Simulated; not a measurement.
# Magnetic state of GdSi2Ni2 from several starts

A self-consistent run ends on one state, which hangs on the start. Several orders of GdSi2Ni2 are therefore started and their energies compared.

Method: PBEsol with U = 7.8 eV on Gd f; plane-wave spin-polarised DFT, collinear, default PAW files, self-consistent single point.

### Step 1. Set-up

It takes space group I4/mmm (No. 139, tetragonal). The conventional cell has a = 3.969 Å, b = 3.969 Å, c = 9.531 Å, α = 90.00°, β = 90.00°, γ = 90.00°. Nearest to Gd lie 10 Si at 3.06 to 3.54 Å and 8 Ni at 3.10 Å. Si has 4 Ni at 2.30 Å and 1 Si at 2.45 Å and 5 Gd at 3.06 to 3.54 Å nearest. Nearest to Ni lie 4 Si at 2.30 Å and 4 Ni at 2.81 Å and 4 Gd at 3.10 Å. Farther neighbours are not listed.

### Step 2. Run 1 (ferro +++)

The density is converged from the given moments; the state reached depends on that start.

All moments start parallel, the simplest order.

The input, input.yaml:

```yaml
crystal:
  lattice:
    - [-1.98451764, 1.98451764, 4.7653204]
    - [1.98451764, -1.98451764, 4.7653204]
    - [1.98451764, 1.98451764, -4.7653204]
  atoms:
    - { symbol: Gd, position: [0.0, 0.0, 0.0], spin: 7.0 }
    - { symbol: Si, position: [0.62875996, 0.62875996, 0.0] }
    - { symbol: Si, position: [0.37124004, 0.37124004, 0.0] }
    - { symbol: Ni, position: [0.25, 0.75, 0.5], spin: 1.0 }
    - { symbol: Ni, position: [0.75, 0.25, 0.5], spin: 1.0 }
magnetization:
  spin_polarized: true
kpoints:
  mp_grid: { grid: [12, 12, 12] }
hamiltonian:
  xc: pbesol
  hubbard:
    sites: [{ species: Gd, l: f, u_eff: 7.8 }]
    projectors: ortho-atomic
scf:
  occupations: { method: fermi_dirac, width: 0.1 }
checkpoint:
  write: ground.run
  compress: false
  write_wavefunctions: false
  write_every: 100000
```

Launch:

```sh
> dft run input.yaml --threads 4 --pin off --max-ram 8192MiB --backend cpu --events-out ev --progress --plain --runs-dir out
```

Numbers of over 12 decimals in the logs are rounded to 6 here.

Log:

```text
Engine: dft, aarch64-unknown-linux-gnu
Pseudopotentials: kind: paw
Pseudopotential: Gd, paw, valence charge 18, recommended cutoff 420 eV (normal), Gd.paw
Pseudopotential: Si, paw, valence charge 4, recommended cutoff 420 eV (normal), Si.paw
Pseudopotential: Ni, paw, valence charge 18, recommended cutoff 420 eV (normal), Ni.paw
Functional definition: PBEsol
  exchange = pbesol_x
  correlation = pbesol_c
Crystal: 5 atoms, lattice volume = 75.069 Å³
Basis set: ecut = 420 eV, 1459 PW (Γ)
Bands: 44, of which v1, the nominal top of the filled ones, is band 31 counted from 1 (30 counted from 0)
Symmetry: 16 space group operations
Space group: I4/mmm (ITA 139), of the structure as read, at distance tolerance 4.2e-5 Å
Magnetic group: BNS 139.531 (UNI 1191), of the structure as read, at distance tolerance 4.2e-5 Å
k-points: 163 of 1728
Non-local potential: Gd, projectors of the file, l = 0: 3, l = 1: 2, l = 2: 2, l = 3: 3
Non-local potential: Si, projectors of the file, l = 0: 2, l = 1: 2, l = 2: 2
Non-local potential: Ni, projectors of the file, l = 0: 3, l = 1: 2, l = 2: 3, l = 3: 1
PAW form: soft (Blöchl's): semilocal exchange-correlation on the pseudo side does not see the compensation charge
PAW frozen core: Gd, regenerated for the run's functional, and the local potential with it (the file was generated under x = pbe(κ = 0.804, μ = 0.219515), c = pbe(β = 0.066725))
PAW frozen core: Si, regenerated for the run's functional, and the local potential with it (the file was generated under x = pbe(κ = 0.804, μ = 0.219515), c = pbe(β = 0.066725))
PAW frozen core: Ni, regenerated for the run's functional, and the local potential with it (the file was generated under x = pbe(κ = 0.804, μ = 0.219515), c = pbe(β = 0.066725))
PAW one-centre angular grid: Gd, 590 points (default); XC on 64 Gauss nodes
PAW one-centre angular grid: Si, 110 points (default); XC on 64 Gauss nodes
PAW one-centre angular grid: Ni, 590 points (default); XC on 64 Gauss nodes
Initial density: superposition of atomic densities (chi_scale 0.1, normalization cell, long waves kept (reshape's long-wave potential 0.00 eV rms))
Starting moments: Σ|m| = 2 μB on 2 of 5 sites
Initial wavefunctions: pseudopotential atomic-orbital guess
Functional: x = pbesol(κ = 0.804, μ = 0.123457), c = pbesol(β = 0.046)
SCF iter   1: F=—  HF=-22085.179453 eV  |F-HF|=—  |Δ(HF+E_count)|=         —  Δρ=8.67e-2 (↑8.67e-2 ↓5.66e-2)  dr2=8.79e0  dr2_m=7.81e-1  M=8.253 μB ∫|m|=8.398 μB  β_m=0.30  ethr=3.10e-3  ⟨swp⟩=5.8  Hψ=54693  notcnv=0  defer=77
preconditioner: auto → Kerker (q_TF=auto, 2.643 Å⁻¹)  [metal: Δε(μ)=0.006 eV  Ē_g=10.723 eV  σ=0.100 eV  W_gap=0.02  n_scr=32 (ndim 8)  ℏωp=28.4 eV  f_vac=0.000  D(μ)=3.09/eV (n_scr^D=32)]
spin=Collinear: Kerker preconditioning applied to the charge; magnetization (m = ρ↑ − ρ↓) channel mixes plain (no charge-response kernel on spin).
SCF iter   2: F=—  HF=-22085.100990 eV  |F-HF|=—  |Δ(HF+E_count)|=   7.85e-2  Δρ=9.53e-2 (↑1.63e-2 ↓9.53e-2)  dr2=5.06e0  dr2_m=1.68e0  M=7.606 μB ∫|m|=7.708 μB  β_m=0.27  ethr=3.10e-3  ⟨swp⟩=2.2  Hψ=30084  notcnv=0
SCF iter   3: F=—  HF=-22084.832290 eV  |F-HF|=—  |Δ(HF+E_count)|=   2.69e-1  Δρ=4.22e-2 (↑3.29e-2 ↓4.22e-2)  dr2=3.52e-1  dr2_m=8.87e-1  M=7.745 μB ∫|m|=7.861 μB  β_m=0.06  ethr=3.10e-3  ⟨swp⟩=2.1  Hψ=24484  notcnv=0
SCF iter   4: F=—  HF=-22084.931665 eV  |F-HF|=—  |Δ(HF+E_count)|=   9.94e-2  Δρ=3.51e-2 (↑3.22e-2 ↓3.51e-2)  dr2=2.70e-1  dr2_m=6.96e-1  M=7.724 μB ∫|m|=7.839 μB  β_m=0.23  ethr=5.67e-4  ⟨swp⟩=1.9  Hψ=16441  notcnv=0
SCF iter   5: F=—  HF=-22085.206258 eV  |F-HF|=—  |Δ(HF+E_count)|=   2.75e-1  Δρ=1.72e-2 (↑1.72e-2 ↓1.59e-2)  dr2=7.33e-2  dr2_m=1.63e-1  M=7.516 μB ∫|m|=7.612 μB  β_m=0.71  ethr=4.36e-4  ⟨swp⟩=2.3  Hψ=24087  notcnv=0
SCF iter   6: F=—  HF=-22085.246681 eV  |F-HF|=—  |Δ(HF+E_count)|=   4.04e-2  Δρ=8.80e-3 (↑8.80e-3 ↓6.56e-3)  dr2=1.48e-1  dr2_m=2.30e-3  M=7.288 μB ∫|m|=7.375 μB  β_m=0.85  ethr=1.18e-4  ⟨swp⟩=2.8  Hψ=28510  notcnv=0
SCF iter   7: F=—  HF=-22085.245289 eV  |F-HF|=—  |Δ(HF+E_count)|=   1.39e-3  Δρ=2.90e-3 (↑2.22e-3 ↓2.90e-3)  dr2=1.38e-2  dr2_m=6.25e-4  M=7.232 μB ∫|m|=7.308 μB  β_m=0.78  ethr=1.18e-4  ⟨swp⟩=2.5  Hψ=20617  notcnv=0
SCF iter   8: F=—  HF=-22085.242804 eV  |F-HF|=—  |Δ(HF+E_count)|=   2.48e-3  Δρ=4.18e-3 (↑4.18e-3 ↓2.93e-3)  dr2=2.94e-2  dr2_m=3.22e-4  M=7.223 μB ∫|m|=7.292 μB  β_m=0.89  ethr=2.22e-5  ⟨swp⟩=2.0  Hψ=26481  notcnv=0
SCF iter   9: F=—  HF=-22085.241183 eV  |F-HF|=—  |Δ(HF+E_count)|=   1.62e-3  Δρ=1.70e-3 (↑1.70e-3 ↓1.45e-3)  dr2=5.69e-3  dr2_m=1.66e-5  M=7.238 μB ∫|m|=7.308 μB  β_m=0.94  ethr=2.22e-5  ⟨swp⟩=1.0  Hψ=14577  notcnv=0
SCF iter  10: F=—  HF=-22085.240795 eV  |F-HF|=—  |Δ(HF+E_count)|=   3.88e-4  Δρ=3.43e-4 (↑1.41e-4 ↓3.43e-4)  dr2=1.25e-4  dr2_m=7.69e-6  M=7.245 μB ∫|m|=7.316 μB  β_m=0.97  ethr=9.17e-6  ⟨swp⟩=1.1  Hψ=14378  notcnv=0
SCF iter  11: F=—  HF=-22085.240799 eV  |F-HF|=—  |Δ(HF+E_count)|=   4.73e-6  Δρ=4.75e-5 (↑4.75e-5 ↓4.27e-5)  dr2=4.66e-7  dr2_m=1.20e-6  M=7.243 μB ∫|m|=7.314 μB  β_m=0.93  ethr=2.01e-7  ⟨swp⟩=2.0  Hψ=16249  notcnv=0
Initial density: handed on by an earlier stage of this run
Starting moments: Σ|m| = 2 μB on 2 of 5 sites; this step starts from the density that it was given
iter 1 solved again at ethr=8.58e-10 eV; its pass at ethr=1.61e-6 eV (dr2=5.32e-7 eV) is discarded
SCF iter   1: F=—  HF=-22085.240802 eV  |F-HF|=—  |Δ(HF+E_count)|=         —  Δρ=5.09e-5 (↑5.09e-5 ↓3.56e-5)  dr2=1.11e-6  dr2_m=1.02e-6  M=7.243 μB ∫|m|=7.314 μB  ethr=8.58e-10  ⟨swp⟩=3.0  Hψ=120637  notcnv=0
iteration 1: the SCF starts in the orbital order of the open f shells that the search before it chose, by its bands or by converging an SCF in each of two, with that order's moments; no other order was found more than 0.2 meV higher (one found slightly lower counts as degenerate)
preconditioner: auto → Kerker (q_TF=auto, 2.643 Å⁻¹)  [metal: Δε(μ)=0.003 eV  Ē_g=10.869 eV  σ=0.100 eV  W_gap=0.01  n_scr=32 (ndim 8)  ℏωp=28.4 eV  f_vac=0.000  D(μ)=3.16/eV (n_scr^D=32)]
spin=Collinear: Kerker preconditioning applied to the charge; magnetization (m = ρ↑ − ρ↓) channel mixes plain (no charge-response kernel on spin).
SCF iter   2: F=—  HF=-22085.240808 eV  |F-HF|=—  |Δ(HF+E_count)|=         —  Δρ=1.71e-4 (↑1.23e-4 ↓1.71e-4)  dr2=6.05e-5  dr2_m=5.24e-7  M=7.242 μB ∫|m|=7.313 μB  β_m=0.30  ethr=8.58e-10  ⟨swp⟩=3.1  Hψ=29428  notcnv=0
Mixer restart at iter 2: flushing history
SCF iter   3: F=—  HF=-22085.240804 eV  |F-HF|=—  |Δ(HF+E_count)|=   3.96e-6  Δρ=1.08e-4 (↑1.08e-4 ↓7.50e-5)  dr2=1.38e-5  dr2_m=2.04e-7  M=7.242 μB ∫|m|=7.313 μB  β_m=0.25  ethr=8.58e-10  ⟨swp⟩=3.0  Hψ=28355  notcnv=0
SCF iter   4: F=—  HF=-22085.240802 eV  |F-HF|=—  |Δ(HF+E_count)|=   1.83e-6  Δρ=2.43e-5 (↑2.08e-5 ↓2.43e-5)  dr2=1.92e-6  dr2_m=2.29e-7  M=7.242 μB ∫|m|=7.313 μB  β_m=0.42  ethr=8.58e-10  ⟨swp⟩=2.1  Hψ=24786  notcnv=0
SCF iter   5: F=—  HF=-22085.240802 eV  |F-HF|=—  |Δ(HF+E_count)|=   3.70e-7  Δρ=1.66e-5 (↑1.66e-5 ↓7.71e-6)  dr2=2.34e-7  dr2_m=8.32e-8  M=7.242 μB ∫|m|=7.313 μB  β_m=0.56  ethr=8.58e-10  ⟨swp⟩=2.0  Hψ=21586  notcnv=0
SCF iter   6: F=—  HF=-22085.240802 eV  |F-HF|=—  |Δ(HF+E_count)|=   1.58e-8  Δρ=1.17e-5 (↑1.17e-5 ↓4.63e-6)  dr2=1.67e-7  dr2_m=9.24e-9  M=7.242 μB ∫|m|=7.313 μB  β_m=0.72  ethr=3.77e-10  ⟨swp⟩=2.3  Hψ=21913  notcnv=0
SCF iter   7: F=-22085.240802 eV  HF=-22085.240802 eV  |F-HF|=1.24e-8  |Δ(HF+E_count)|=   1.24e-8  Δρ=4.57e-6 (↑1.62e-6 ↓4.57e-6)  dr2=1.72e-8  dr2_m=1.59e-9  M=7.242 μB ∫|m|=7.313 μB  ethr=1.61e-10  ⟨swp⟩=1.4  Hψ=31430  notcnv=0
SCF 1 converged in 7 iterations: F = -22085.240802 eV  dr2 = 1.72e-8
  greatest PAW one-centre occupation: 1.001 electrons in one spin orbital (limit 2), on the Ni atom at site 4 (counted from 0), in its partial waves of l = 1
SCF converged after 18 iterations (11 of them in the search for the orbital order of the open f shells)
Magnetization: 7.2417 μB (34.6209 up, 27.3791 down)
Absolute magnetization: 7.3130 μB (∫|ρ↑−ρ↓|, with the PAW one-centre terms)
Spin contamination: 0.0849 ħ² per cell (⟨S²⟩ above its minimum at these occupations)
Per-site moments (μB) at R_I (Å): [(7.076559, 1.263527), (-0.00890483, 0.947267), (-0.00890483, 0.947267), (0.027986, 0.947267), (0.027986, 0.947267)]
Free energy (F): -22085.240802 eV
Harris-Foulkes:  -22085.240802 eV  (|F-HF|=1.24e-8)
Internal energy: -22085.136514 eV  (E = F + TS)
E sigma→0 (E₀):  -22085.188658 eV
Entropy (-TS):   -0.104288 eV (-20.858 meV/atom)
Fermi energy:    14.450437 eV
--- Per-component energies (eV) ---
  E_band       = -651.113596
  E_kinetic    = 1062.999485
  E_local      = -11041.643927  (includes V_loc(G=0)·N_el)
  E_nonlocal   = 1610.051483
  E_hartree    = 4737.896455
  E_xc         = -516.569390
  E_vxc        = -573.355278  (∫ρ·V_xc dr)
  E_hubbard    = 0.109985  (on-site DFT+U / exact-exchange correction)
  E_vhub       = -27.136408  (the Hubbard potential's part of the band-sum identity)
  E_paw        = -10533.597254  (= ΣΔE_a)
  E_vpaw       = -1157.805616  (= ΣTr[D̂ρ^β])
  E_aug_tail   = 0.000996  (compensation charges beyond the density's cutoff)
  E_ewald      = -7405.503217
  E_core_change = 1.118870  (= ΣΔE_core)
  E_smearing   = -0.104288  (= −TS)
  E_closure    = 0.000000  (closes the sum)
  Σ components = -22085.240802   (vs F -22085.240802, Δ=0.00e0)
Occupation matrices written to <dir>
```

The job ended after 60 s (4 threads of Arm Neoverse V1, shared host; peak memory 1.1 GiB).

The column dr2 measures how far the density is from self-consistency, as an energy; F and HF (Harris–Foulkes) agree once it is small.

Site moment by atom:

| atom | site moment (μB) |
| --- | --- |
| Gd1 | 7.08 |
| Si2 | -0.01 |
| Si3 | -0.01 |
| Ni4 | 0.03 |
| Ni5 | 0.03 |

The run ends ferromagnetic, with moments up to 7.08 μB; some typed moments fell under 0.15 μB.

### Step 3. Start 2: ferri ++−

Opposed moments come next; the k mesh has the same density, so that energies compare.

input.yaml, as its differences from that of step 2:

```diff
@@ -10,3 +10,3 @@
     - { symbol: Ni, position: [0.25, 0.75, 0.5], spin: 1.0 }
-    - { symbol: Ni, position: [0.75, 0.25, 0.5], spin: 1.0 }
+    - { symbol: Ni, position: [0.75, 0.25, 0.5], spin: -1.0 }
 magnetization:
@@ -27 +27,6 @@
   write_every: 100000
+output:
+  write_density: true
+  write_potential: true
+  elf: true
+  volumetric_format: npy
```

Log:

```text
[...]
Crystal: 5 atoms, lattice volume = 75.069 Å³
Basis set: ecut = 420 eV, 1459 PW (Γ)
Bands: 44, of which v1, the nominal top of the filled ones, is band 31 counted from 1 (30 counted from 0)
Symmetry: 8 space group operations
[...]
k-points: 163 of 1728 (time reversal used)
[...]
Starting moments: Σ|m| = 2 μB on 2 of 5 sites
[...]
SCF iter   1: F=—  HF=-22085.065803 eV  |F-HF|=—  |Δ(HF+E_count)|=         —  Δρ=8.06e-2 (↑7.27e-2 ↓8.06e-2)  dr2=7.92e0  dr2_m=1.40e0  M=7.114 μB ∫|m|=8.017 μB  β_m=0.30  ethr=3.10e-3  ⟨swp⟩=5.8  Hψ=54935  notcnv=0  defer=77
[...]
SCF iter  10: F=-22085.240802 eV  HF=-22085.240802 eV  |F-HF|=7.91e-9  |Δ(HF+E_count)|=   1.91e-8  Δρ=2.08e-6 (↑2.08e-6 ↓1.84e-6)  dr2=1.01e-8  dr2_m=6.12e-11  M=7.242 μB ∫|m|=7.313 μB  ethr=1.61e-10  ⟨swp⟩=2.2  Hψ=40147  notcnv=0
SCF 1 converged in 10 iterations: F = -22085.240802 eV  dr2 = 1.01e-8
[...]
SCF converged after 19 iterations (9 of them in the search for the orbital order of the open f shells)
Magnetization: 7.2417 μB (34.6208 up, 27.3792 down)
Absolute magnetization: 7.3130 μB (∫|ρ↑−ρ↓|, with the PAW one-centre terms)
[...]
Per-site moments (μB) at R_I (Å): [(7.076557, 1.263527), (-0.00890544, 0.947267), (-0.00890544, 0.947267), (0.027963, 0.947267), (0.027965, 0.947267)]
Free energy (F): -22085.240802 eV
[...]
Internal energy: -22085.136513 eV  (E = F + TS)
E sigma→0 (E₀):  -22085.188657 eV
Entropy (-TS):   -0.104289 eV (-20.858 meV/atom)
Fermi energy:    14.450454 eV
[...]
--- Band table (eV; the first three rows and the last of 326) ---
  k-point 0 ↑: bands = [... 27 lower, 12.1015, 12.6746, 12.8932, 12.9740, 13.0409, 13.0409, 13.5713, 13.6148, ... 9 higher]
  k-point 1 ↑: bands = [... 27 lower, 12.4403, 12.6099, 12.8954, 12.9052, 12.9177, 13.0259, 13.5864, 13.7431, ... 9 higher]
  k-point 2 ↑: bands = [... 27 lower, 12.5529, 12.7304, 12.7760, 12.7826, 12.8398, 13.0313, 13.5324, 13.8842, ... 9 higher]
  k-point 162 ↓: bands = [... 27 lower, 14.9996, 17.7304, 17.7304, 17.8725, 18.0377, 18.1225, 18.5596, 18.6223, ... 9 higher]
Occupation matrices written to <dir>
```

Run time: 1.7 min. Hardware: 4 threads; peak memory 1.3 GiB.

Site moment by atom:

| atom | site moment (μB) |
| --- | --- |
| Gd1 | 7.08 |
| Si2 | -0.01 |
| Si3 | -0.01 |
| Ni4 | 0.03 |
| Ni5 | 0.03 |

The run ends ferromagnetic, with moments up to 7.08 μB; some typed moments fell under 0.15 μB.

Spin density in the ac plane of the conventional cell at fractional y = 0.000, with atoms of Gd and Si and Ni within 0.2 Å of it.

Ten even steps from '0' (0 e/Å³) to '9' (13 e/Å³), each cell a mean:
```
74100000000025
10000000000000
00000000000000
00000000000000
00000000000000
00000000000000
00000000000000
00000000000000
00000000000000
00000000000000
00000000000000
00000000000000
00000000000000
00000000000000
00000000000000
00000000000000
00000000000000
00000000000000
00000000000000
00000000000000
00000000000000
00000000000000
31000000000002
95100000000027
```
Columns run along a (4.0 Å), rows up along c (9.5 Å), edges of the conventional cell, whose origin can differ from the input's. Atoms in or near the plane, at fractional coordinates: Gd at (0.00, 0.00), Si at (0.00, 0.63), Si at (0.00, 0.37), Ni at (0.50, 0.25), Ni at (0.50, 0.75).

Valence density in the ac plane of the conventional cell at fractional y = 0.000, with atoms of Gd and Si and Ni within 0.2 Å of it. It is the smooth field of the valence electrons, not physical close to the nuclei.

Values in e/Å³, 24 rows by 14 columns, each cell a mean:
```
11  8  4  1  0  0  0  0  0  0  0  2  5  9
 4  3  1  0  0  0  0  0  0  0  0  1  2  3
 1  0  0  0  0  0  0  0  0  0  0  0  0  1
 0  0  0  0  0  0  1  1  1  0  0  0  0  0
 0  0  0  0  1  2  6  9  4  1  0  0  0  0
 0  0  0  0  1  8 30 44 19  4  1  0  0  0
 0  0  0  0  1  5 20 29 13  3  1  0  0  0
 0  0  0  0  1  1  2  3  2  1  0  0  0  0
 0  0  0  0  0  0  0  0  0  0  0  0  0  0
 0  0  0  0  0  0  0  0  0  0  0  0  0  0
 0  0  0  0  0  0  0  0  0  0  0  0  0  0
 0  0  0  0  0  0  0  0  0  0  0  0  0  0
 0  0  0  0  0  0  0  0  0  0  0  0  0  0
 0  0  0  0  0  0  0  0  0  0  0  0  0  0
 0  0  0  0  0  0  0  0  0  0  0  0  0  0
 0  0  0  0  0  0  1  1  1  0  0  0  0  0
 0  0  0  0  1  2  6  9  4  1  1  0  0  0
 0  0  0  0  1  8 30 44 19  4  1  0  0  0
 0  0  0  0  1  5 20 29 13  3  1  0  0  0
 0  0  0  0  0  1  2  3  2  1  0  0  0  0
 0  0  0  0  0  0  0  0  0  0  0  0  0  0
 1  1  1  0  0  0  0  0  0  0  0  0  1  1
 7  5  2  1  0  0  0  0  0  0  0  1  3  6
12  9  4  1  0  0  0  0  0  0  1  2  6 11
```
Columns run along a (4.0 Å), rows up along c (9.5 Å), edges of the conventional cell, whose origin can differ from the input's. Atoms in or near the plane, at fractional coordinates: Gd at (0.00, 0.00), Si at (0.00, 0.63), Si at (0.00, 0.37), Ni at (0.50, 0.25), Ni at (0.50, 0.75).

ELF in the ac plane of the conventional cell at fractional y = 0.000, with atoms of Gd and Si and Ni within 0.2 Å of it. It is the smooth field of the valence electrons, not physical close to the nuclei.

Ten even steps from '_' (0.09) to '@' (0.81), each cell a mean:
```
**@@@@**..__....____--%%@@%%
@@%%**::__..::--::__..==##@@
----..__..::::::::::____::--
______..................____
....::....::----::......::..
====--....--**##==::..::====
++****--::--++**==::::++**++
::==##**--::::::::::++##**--
----**%%**--::::::==####==::
----**%%##++----==**####==--
########++==::::--==**######
@@@@%%**==::......--++##%%@@
@@%%%%**==--....::--++##%%@@
++++####**==------++####**++
--::++%%##==------++%%##==::
----**%%++::....::--**%%++::
--++##++::::----::::--****==
++++++::..--**##==::..--++++
------....::++**==::..::----
____........::::::........__
______....::::..::::..______
**++--..__::----::..__::==**
@@@@%%==____..::..__..**@@@@
--%%@@##..____..____--%%@@**
```
Columns run along a (4.0 Å), rows up along c (9.5 Å), edges of the conventional cell, whose origin can differ from the input's. Atoms in or near the plane, at fractional coordinates: Gd at (0.00, 0.00), Si at (0.00, 0.63), Si at (0.00, 0.37), Ni at (0.50, 0.25), Ni at (0.50, 0.75).

### Step 4. Start 3: antiferro q=(0,1/2,0) +−+−+−

Wavevectors q are in fractions of the reciprocal vectors of the first cell as typed.

This order needs a doubled cell of 10 atoms.

input.yaml, the sections that differ from step 3:

```yaml
crystal:
  lattice:
    - [-1.98451764, 1.98451764, 4.7653204]
    - [3.96903528, -3.96903528, 9.5306408]
    - [1.98451764, 1.98451764, -4.7653204]
  atoms:
    - { symbol: Gd, position: [0.0, 0.0, 0.0], spin: 7.0 }
    - { symbol: Gd, position: [0.0, 0.5, 0.0], spin: -7.0 }
    - { symbol: Si, position: [0.62875996, 0.31437998, 0.0] }
    - { symbol: Si, position: [0.62875996, 0.81437998, 0.0] }
    - { symbol: Si, position: [0.37124004, 0.18562002, 0.0] }
    - { symbol: Si, position: [0.37124004, 0.68562002, 0.0] }
    - { symbol: Ni, position: [0.25, 0.375, 0.5], spin: 1.0 }
    - { symbol: Ni, position: [0.25, 0.875, 0.5], spin: -1.0 }
    - { symbol: Ni, position: [0.75, 0.125, 0.5], spin: 1.0 }
    - { symbol: Ni, position: [0.75, 0.625, 0.5], spin: -1.0 }
kpoints:
  mp_grid: { grid: [12, 6, 12] }
# magnetization, hamiltonian, scf, checkpoint: as in step 3
# output: removed
```

Log:

```text
Engine: dft, aarch64-unknown-linux-gnu
Pseudopotentials: kind: paw
Pseudopotential: Gd, paw, valence charge 18, recommended cutoff 420 eV (normal), Gd.paw
Pseudopotential: Si, paw, valence charge 4, recommended cutoff 420 eV (normal), Si.paw
Pseudopotential: Ni, paw, valence charge 18, recommended cutoff 420 eV (normal), Ni.paw
Functional definition: PBEsol
  exchange = pbesol_x
  correlation = pbesol_c
Crystal: 10 atoms, lattice volume = 150.138 Å³
Basis set: ecut = 420 eV, 2933 PW (Γ)
[...]
SCF iter   9: F=—  HF=-44170.486105 eV  |F-HF|=—  |Δ(HF+E_count)|=   2.10e-3  Δρ=1.38e-3 (↑1.38e-3 ↓1.37e-3)  dr2=8.05e-3  dr2_m=1.55e-5  M=-0.000 μB ∫|m|=14.565 μB  β_m=0.65  ethr=2.43e-5  ⟨swp⟩=2.0  Hψ=45743  notcnv=0
SCF iter  10: F=—  HF=-44170.486437 eV  |F-HF|=—  |Δ(HF+E_count)|=   3.33e-4  Δρ=1.56e-3 (↑1.31e-3 ↓1.56e-3)  dr2=9.80e-3  dr2_m=4.44e-5  M=-0.000 μB ∫|m|=14.565 μB  β_m=0.52  ethr=6.49e-6  ⟨swp⟩=2.0  Hψ=45122  notcnv=0
SCF iter  11: F=—  HF=-44170.485879 eV  |F-HF|=—  |Δ(HF+E_count)|=   5.58e-4  Δρ=3.27e-4 (↑3.27e-4 ↓2.15e-4)  dr2=2.04e-4  dr2_m=5.25e-5  M=-0.000 μB ∫|m|=14.566 μB  β_m=0.70  ethr=6.49e-6  ⟨swp⟩=1.1  Hψ=41671  notcnv=0
```

The job ended after 6.5 min (4 threads; peak memory 5.1 GiB).

Residual by cycle:

cycle, log10 residual and a bar from the least value:
```
        1        1.2 ##############################
        2        1.0 ############################
        3       -0.2 #####################
        4       -0.3 #####################
        5       -1.1 ################
        6       -0.8 ##################
        7       -0.4 ####################
        8       -1.5 #############
        9       -2.1 ##########
       10       -2.0 ##########
       11       -3.7
```

The run was cut off at its time limit.

After 11 cycles the residual stands at 2.0e-4.

[end of part 1 of 2]

[Logs and program files are shortened in this print: banners, set-up blocks, solver, clock and traceback lines can be left out without a mark of their own.]

[Logs are printed without paths, hosts, clocks, repeated set-up lines and the standing remarks that a program may print on its own settings, such as how far it seeks lower states.]

[Hosts, paths, dates, database ids (printed as entryN), source tags and the programs' standing remarks are cut or masked in the printed files.]

[Where a cell is said to come from a database of computed structures, the database is the Materials Project.]
